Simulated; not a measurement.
# K2NaYF6: unfolded bands, part 3 of 3

How much of the parent's band structure survives the superstructure in K2NaYF6?

DFT, LDA, plane-wave PAW, default files, scalar-relativistic (the session's first sound run).

So far: Starting point; Effective bands.

### Step 2. Effective bands (continued)

States with weight above 0.08 nearest the zero at Γ of the zone, within the window kept, -2.0 to 9.8 eV (levels that the program groups as degenerate share a row):

```
E (eV)  weight, total
 -1.39           0.13
 -0.90           2.90
 -0.41           2.96
 -0.20           2.89
  5.91           0.99
  8.21           1.75
  9.09           1.97
```

States with weight above 0.08 nearest the zero at X of the zone, within the window kept, -2.0 to 9.8 eV (levels that the program groups as degenerate share a row):

```
E (eV)  weight, total
 -1.97           0.39
 -1.28           0.60
 -0.98           0.89
 -0.91           0.91
 -0.81           1.83
 -0.60           0.20
 -0.54           0.99
 -0.46           0.13
 -0.45           1.11
 -0.25           1.86
```

States with weight above 0.08 nearest the zero at M of the zone, within the window kept, -2.0 to 9.8 eV (levels that the program groups as degenerate share a row):

```
E (eV)  weight, total
 -1.39           0.93
 -1.28           0.40
 -0.98           1.11
 -0.91           0.09
 -0.81           0.17
 -0.60           1.80
 -0.46           0.87
 -0.45           0.89
 -0.25           0.14
 -0.01           0.99
```

States with weight above 0.08 nearest the zero at R of the zone, within the window kept, -2.0 to 9.8 eV (levels that the program groups as degenerate share a row):

```
E (eV)  weight, total
 -1.84           0.95
 -1.39           2.92
 -1.39           1.87
 -0.90           0.10
 -0.20           0.11
  0.00           2.96
  8.21           1.25
  9.63           2.96
```

At this lattice the functional leaves a pressure of -5.5 GPa, which narrows the bands against the functional's own equilibrium.

### Step 3. With spin–orbit coupling

This step: DFT, LDA, plane-wave PAW, default files, with spin-orbit coupling.

Spin–orbit coupling splits and shifts levels of heavy atoms, so the bands are solved again with spinors.

Contents of input.yaml:

```yaml
crystal:
  lattice:
    - [0.0, 4.458286, 4.458286]
    - [4.458286, 0.0, 4.458286]
    - [4.458286, 4.458286, 0.0]
  atoms:
    - { symbol: "Y", position: [0.0, 0.0, 0.0] }
    - { symbol: K, position: [0.25, 0.25, 0.25] }
    - { symbol: K, position: [0.75, 0.75, 0.75] }
    - { symbol: Na, position: [0.5, 0.5, 0.5] }
    - { symbol: F, position: [0.755598, 0.755598, 0.244402] }
    - { symbol: F, position: [0.755598, 0.244402, 0.755598] }
    - { symbol: F, position: [0.244402, 0.755598, 0.244402] }
    - { symbol: F, position: [0.244402, 0.755598, 0.755598] }
    - { symbol: F, position: [0.244402, 0.244402, 0.755598] }
    - { symbol: F, position: [0.755598, 0.244402, 0.244402] }
kpoints:
  mp_grid: { grid: [6, 6, 6] }
scf:
  occupations: { method: fermi_dirac, width: 0.02 }
  n_extra_bands: 20
hamiltonian:
  xc: lda
  pseudopotentials: { kind: paw_fr }
output:
  forces: true
  stress: true
  eigenstates:
    kpoints:
      - [0.0, 0.0, 0.0]
      - [0.0625, 0.0, 0.0625]
      - [0.125, 0.0, 0.125]
      - [0.1875, 0.0, 0.1875]
      - [0.25, 0.0, 0.25]
      - [0.3125, 0.0, 0.3125]
      # [... 45 more points ...]
      - [-0.375, -0.375, 0.0]
      - [-0.4375, -0.4375, 0.0]
    e_range: [-9.0, 7.0]
    unfold: { supercell_matrix: [[0, 1, 1], [1, 0, 1], [1, 1, 0]] }
magnetization:
  noncollinear: true
  spin_orbit: true
```

The run is started by

```sh
> dft run input.yaml --threads 4 --pin off --max-ram 10240MiB --backend cpu --events-out ev --progress --plain --runs-dir out
```

Numbers of over 12 decimals in the logs are rounded to 6 here.

What it wrote:

```text
[...]
non-collinear run that drives no moment, with spin-orbit: no starting moment large enough to seed its density (crystal.atoms[].spin), no starting occupations that ask for one, no magnetisation constraint and no magnetic field, so the semilocal B_xc is pinned to zero
Crystal: 10 atoms, lattice volume = 177.229 Å³
Basis set: ecut = 420 eV, 3479 PW (Γ)
Bands: 100, of which v1, the nominal top of the filled ones, is band 80 counted from 1 (79 counted from 0)
Symmetry: 48 space group operations + 48 with time reversal
[...]
k-points: 16 of 216
Projection manifold: j_resolved (fully-relativistic pseudo-atomic orbitals)
[...]
SCF iter   1: F=—  HF=-12995.110837 eV  |F-HF|=—  |Δ(HF+E_count)|=         —  Δρ=1.58e-1  dr2=3.81e1  dr2_m=0.00e0 (ungated)  ethr=3.10e-3  |M|=0.00e0 ∫|m|=0.00e0 μB  |m|>n=0.0e0 m-floor=0.0e0 τ_xc=0.0e0  β_m=0.30  ⟨swp⟩=9.2  Hψ=4248  notcnv=0  defer=30
[...]
spin=Noncollinear: Resta preconditioning applied to the charge; magnetization (m_x, m_y, m_z) channels mix plain (no charge-response kernel on spin).
SCF iter   2: F=—  HF=-12986.138295 eV  |F-HF|=—  |Δ(HF+E_count)|=    8.97e0  Δρ=4.63e-2  dr2=4.89e0  dr2_m=0.00e0 (ungated)  ethr=3.10e-3  |M|=0.00e0 ∫|m|=0.00e0 μB  |m|>n=0.0e0 m-floor=0.0e0 τ_xc=0.0e0  β_m=0.35  ⟨swp⟩=3.9  Hψ=1838  notcnv=0  defer=186
[...]
SCF iter   9: F=-12984.063729 eV  HF=-12984.063729 eV  |F-HF|=6.01e-9  |Δ(HF+E_count)|=   2.38e-7  Δρ=2.80e-6  dr2=3.11e-8  dr2_m=0.00e0 (ungated)  ethr=1.25e-10  |M|=0.00e0 ∫|m|=0.00e0 μB  |m|>n=0.0e0 m-floor=0.0e0 τ_xc=0.0e0  ⟨swp⟩=14.8  Hψ=4171  notcnv=0
SCF 1 converged in 9 iterations: F = -12984.063729 eV  dr2 = 3.11e-8
[...]
NSCF: frozen V_eff on 53 k-points
SCF converged after 9 iterations
Magnetization: |M| = 0.0000 μB,  M = (+0.0000, +0.0000, +0.0000) μB
Absolute magnetization: 0.0000 μB (∫|m|)
  site 0: m = (+0.0000, +0.0000, +0.0000) μB, |m| = 0.0000 μB  (R = 0.90 Å)
  site 1: m = (+0.0000, +0.0000, +0.0000) μB, |m| = 0.0000 μB  (R = 1.30 Å)
  site 2: m = (+0.0000, +0.0000, +0.0000) μB, |m| = 0.0000 μB  (R = 1.30 Å)
  site 3: m = (+0.0000, +0.0000, +0.0000) μB, |m| = 0.0000 μB  (R = 0.94 Å)
  site 4: m = (+0.0000, +0.0000, +0.0000) μB, |m| = 0.0000 μB  (R = 0.90 Å)
  site 5: m = (+0.0000, +0.0000, +0.0000) μB, |m| = 0.0000 μB  (R = 0.90 Å)
  site 6: m = (+0.0000, +0.0000, +0.0000) μB, |m| = 0.0000 μB  (R = 0.90 Å)
  site 7: m = (+0.0000, +0.0000, +0.0000) μB, |m| = 0.0000 μB  (R = 0.90 Å)
  site 8: m = (+0.0000, +0.0000, +0.0000) μB, |m| = 0.0000 μB  (R = 0.90 Å)
  site 9: m = (+0.0000, +0.0000, +0.0000) μB, |m| = 0.0000 μB  (R = 0.90 Å)
Free energy (F): -12984.063729 eV
[...]
Internal energy: -12984.063729 eV  (E = F + TS)
E sigma→0 (E₀):  -12984.063729 eV
Fermi energy:    3.504266 eV
[...]
--- Forces (eV/Å), atoms counted from 1 ---
  atom   1  Y      0.00000000    -0.00000000    -0.00000000
  atom   2  K     -0.00000000     0.00000000    -0.00000000
  atom   3  K     -0.00000000     0.00000000     0.00000000
  atom   4  Na     0.00000000    -0.00000000     0.00000000
  atom   5  F      0.00000000    -0.00000000     0.39173065
  atom   6  F     -0.00000000     0.39173065     0.00000000
  atom   7  F      0.00000000    -0.39173065     0.00000000
  atom   8  F      0.39173065     0.00000000     0.00000000
  atom   9  F     -0.00000000    -0.00000000    -0.39173065
  atom  10  F     -0.39173065    -0.00000000     0.00000000
  max |Σ_I F_I| component: 3.89e-16 eV/Å
--- Stress (GPa, compression-positive) ---
       -5.521565       0.000000      -0.000000
        0.000000      -5.521565       0.000000
       -0.000000      -0.000000      -5.521565
  P = ⅓ Tr σ = -5.5216 GPa (-55.216 kbar)
--- Band table (eV; the first three rows and the last of 16) ---
  k-point 0: bands = [... 76 lower, 0.5270, 0.5270, 0.5270, 0.5270, 6.4229, 6.4229, 8.7051, 8.7051, ... 16 higher]
  k-point 1: bands = [... 76 lower, 0.4874, 0.4874, 0.4970, 0.4970, 6.6964, 6.6964, 8.7228, 8.7228, ... 16 higher]
  k-point 2: bands = [... 76 lower, 0.3846, 0.3846, 0.4251, 0.4251, 7.4185, 7.4185, 8.7714, 8.7714, ... 16 higher]
  k-point 15: bands = [... 76 lower, 0.2747, 0.2747, 0.4457, 0.4457, 8.7346, 8.7346, 8.7705, 8.7705, ... 16 higher]
```

Wall time 57 s (4 threads of AMD EPYC 9R14 (Zen 4), shared host); peak memory 1.8 GiB.

Numbers from this step:

| Property | Result |
| --- | --- |
| free energy | -12984.0637 eV |
| Fermi energy | 3.504 eV |
| pressure | -5.522 GPa |
| gap on the k-mesh | 5.896 eV |

A(k,E), total over k along the path and E. Zero: valence-band maximum.

Ten even steps from '_' (0.0 eV⁻¹) to '@' (16.5 eV⁻¹), each cell a mean:
```
::::::..______::......::::::::::..__::------::____::--......
..____::::----....::..____..______..________..--::..______..
::::....::::........::..::::::::::::............::..........
______..____________________________________________________
______________________________..____________________________
..________________________....______________________________
____________________________________________________________
____________________________________________________________
____________________________________________________________
____________________________________________________________
____________________________________________________________
____________________________________________________________
____________________________________________________________
......______........................--------..____::--::....
%%@@@@@@%%%%##****##%%@@@@%%@@@@##++::....::++##%%--..--++**
==------============------==----==++********++====++****++==
__________......::....__________..::::::::::::..__..::::::::
____________________________________________________________
____________________________________________________________
____________________________________________________________
____________________________________________________________
____________________________________________________________
```
Columns: k along the path (Å⁻¹) from 0 to 5.33 (not evenly spaced); rows upwards: E (eV) from -5.72 to 9.68.

Peaks of A(k,E) at the labelled points: for each region the eleven nearest the zero at most, each over 6 % of that point's highest, and the highest may be left out; weight and spread sum the levels within three half widths or 0.3 eV, so near peaks share levels. Peaks of the spectral function:

```
point  weight on  E (eV)  A (1/eV)  weight near the peak  rms spread of levels (eV)
    Γ      total   -1.38     2.472                 0.417                      0.018
    Γ      total    -0.9     22.25                 5.791                      0.023
    Γ      total   -0.42     26.63                  11.7                      0.108
    Γ      total    -0.2     22.73                 11.78                       0.11
    Γ      total     5.9     7.901                 1.977                          0
    Γ      total     8.2     12.65                 3.494                      0.027
    Γ      total    9.08     15.73                 3.939                          0
    X      total   -1.98      3.44                 0.786                          0
    X      total   -1.28     6.438                 3.105                      0.156
    X      total   -0.84      20.5                 9.625                      0.157
    X      total   -0.48     17.14                 8.588                      0.129
    X      total   -0.28     15.62                 8.193                      0.124
    X      total    8.06     9.198                 3.783                       0.12
    X      total    8.36     9.468                 6.605                      0.193
    X      total    8.54     9.128                 3.772                      0.095
    M      total   -1.98     5.467                 1.214                          0
    M      total   -1.58     9.679                 4.619                      0.116
    M      total    -1.4      10.5                 4.619                      0.116
    M      total   -0.98     10.99                 2.756                      0.058
    M      total    -0.6     17.77                 7.467                      0.097
    M      total   -0.46      17.9                 7.412                      0.093
    M      total   -0.02     8.831                  2.27                      0.082
    M      total    8.36     9.078                 3.395                       0.08
    M      total    9.38     7.525                 1.873                          0
    R      total   -1.86     8.704                 1.909                          0
    R      total    -1.4     36.68                 9.583                      0.017
    R      total       0     22.95                 6.137                       0.04
    R      total     8.2     9.053                 2.506                      0.027
    R      total    9.62     22.76                 5.911                      0.015
```

Edge weights, by row:

```
state (among the solved points)  E (eV)   k1   k2   k3  weight
                    valence top       0  0.5  0.5  0.5   0.987
                    valence top       0    0    0    0   0.013
              conduction bottom   5.896    0    0    0   0.988
              conduction bottom   5.896  0.5  0.5  0.5   0.012
```

Levels are drawn here with a half width of 0.08 eV, so heights of A(k,E) don't compare between steps with other widths.

Side by side:

```
              quantity  this run  base run  difference
gap on the k-mesh (eV)    5.8959    5.9062     -0.0103
```

At this level the gap is 5.90 eV on the k-mesh of the self-consistent run, which can miss the band edges. The largest force, 0.39 eV/Å, shows that the atoms would still move at this level, mesh and basis. At -5.5 GPa the cell is away from the equilibrium volume of this level: left free, it would shrink.

### Step 4. Summary of results

* least gap of the main run, on its meshes and path: 5.91 eV
* valence top among the solved points: 0.00 eV, weight 0.99 at (0.50, 0.50, 0.50) of the small cell's zone
* conduction bottom among the solved points: 5.91 eV, weight 0.99 at (0.00, 0.00, 0.00) of the small cell's zone
* weight of the stored levels near the edges (6 eV each way at most) held by levels of under half a state: 13 %, in 8.7 levels a point
* strongest listed peak within 13 eV of the zero, at 1486.7 eV: 9.8 eV binding, mostly K 3p
* strongest listed peak within 13 eV of the zero, at 21.2 eV: 0.4 eV binding, mostly F 2p
* Y 4d centre of the filled part: -5.57 eV (1.5 states an atom)

What this shows: In K2NaYF6, 71 % of the unfolded weight of the stored levels near the edges (6 eV each way at most) lies in levels of weight 0.8 or more, which follow one band of the small cell, and 13 % in levels under 0.5; close or degenerate levels can share a band's weight without a visible splitting, and the cell has a gap of 5.91 eV. At 1486.7 eV the valence spectrum has its highest listed peaks within 13 eV at 0.4 eV (F 2p), 1.4 eV (F 2p) and 9.8 eV (K 3p), and the deeper F 2s line at 19.2 eV is higher still. The shell named is the one with most of the intensity, cross sections included, not always the one with most states there. In the main run, from 1486.7 eV towards hard X-rays the K 3s share grows by 10 points, as its cross section falls more slowly with photon energy than those of the shells it gains on. With spin-orbit coupling on, the gap stays within 0.02 eV. The structure comes from a computed Materials Project entry, not from a measurement. Semilocal Kohn–Sham gaps are too small. The cell isn't relaxed at this level (forces up to 0.39 eV/Å). The small cell is a construct: the lattice that results if the sites told apart by the superstructure are taken as alike. No such crystal need exist. Point labels of the unfolded spectra are those of the small cell's ideal zone; band tables of other cells use their own zones, and a strained cell shifts the points a little. In an ordered cell, fractional weights come from the new period, which folds the small cell's bands onto each other and mixes them.

[Logs are printed without paths, hosts, clocks, repeated set-up lines and the standing remarks that a program may print on its own settings, such as how far it seeks lower states.]

[Hosts, paths, dates, database ids (printed as entryN), source tags and the programs' standing remarks are cut or masked in the printed files.]

[Maps of the electrostatic potential energy from the program leave out the sawtooth potential of an applied field or a dipole correction, so their vacuum need not be flat; work functions include it.]
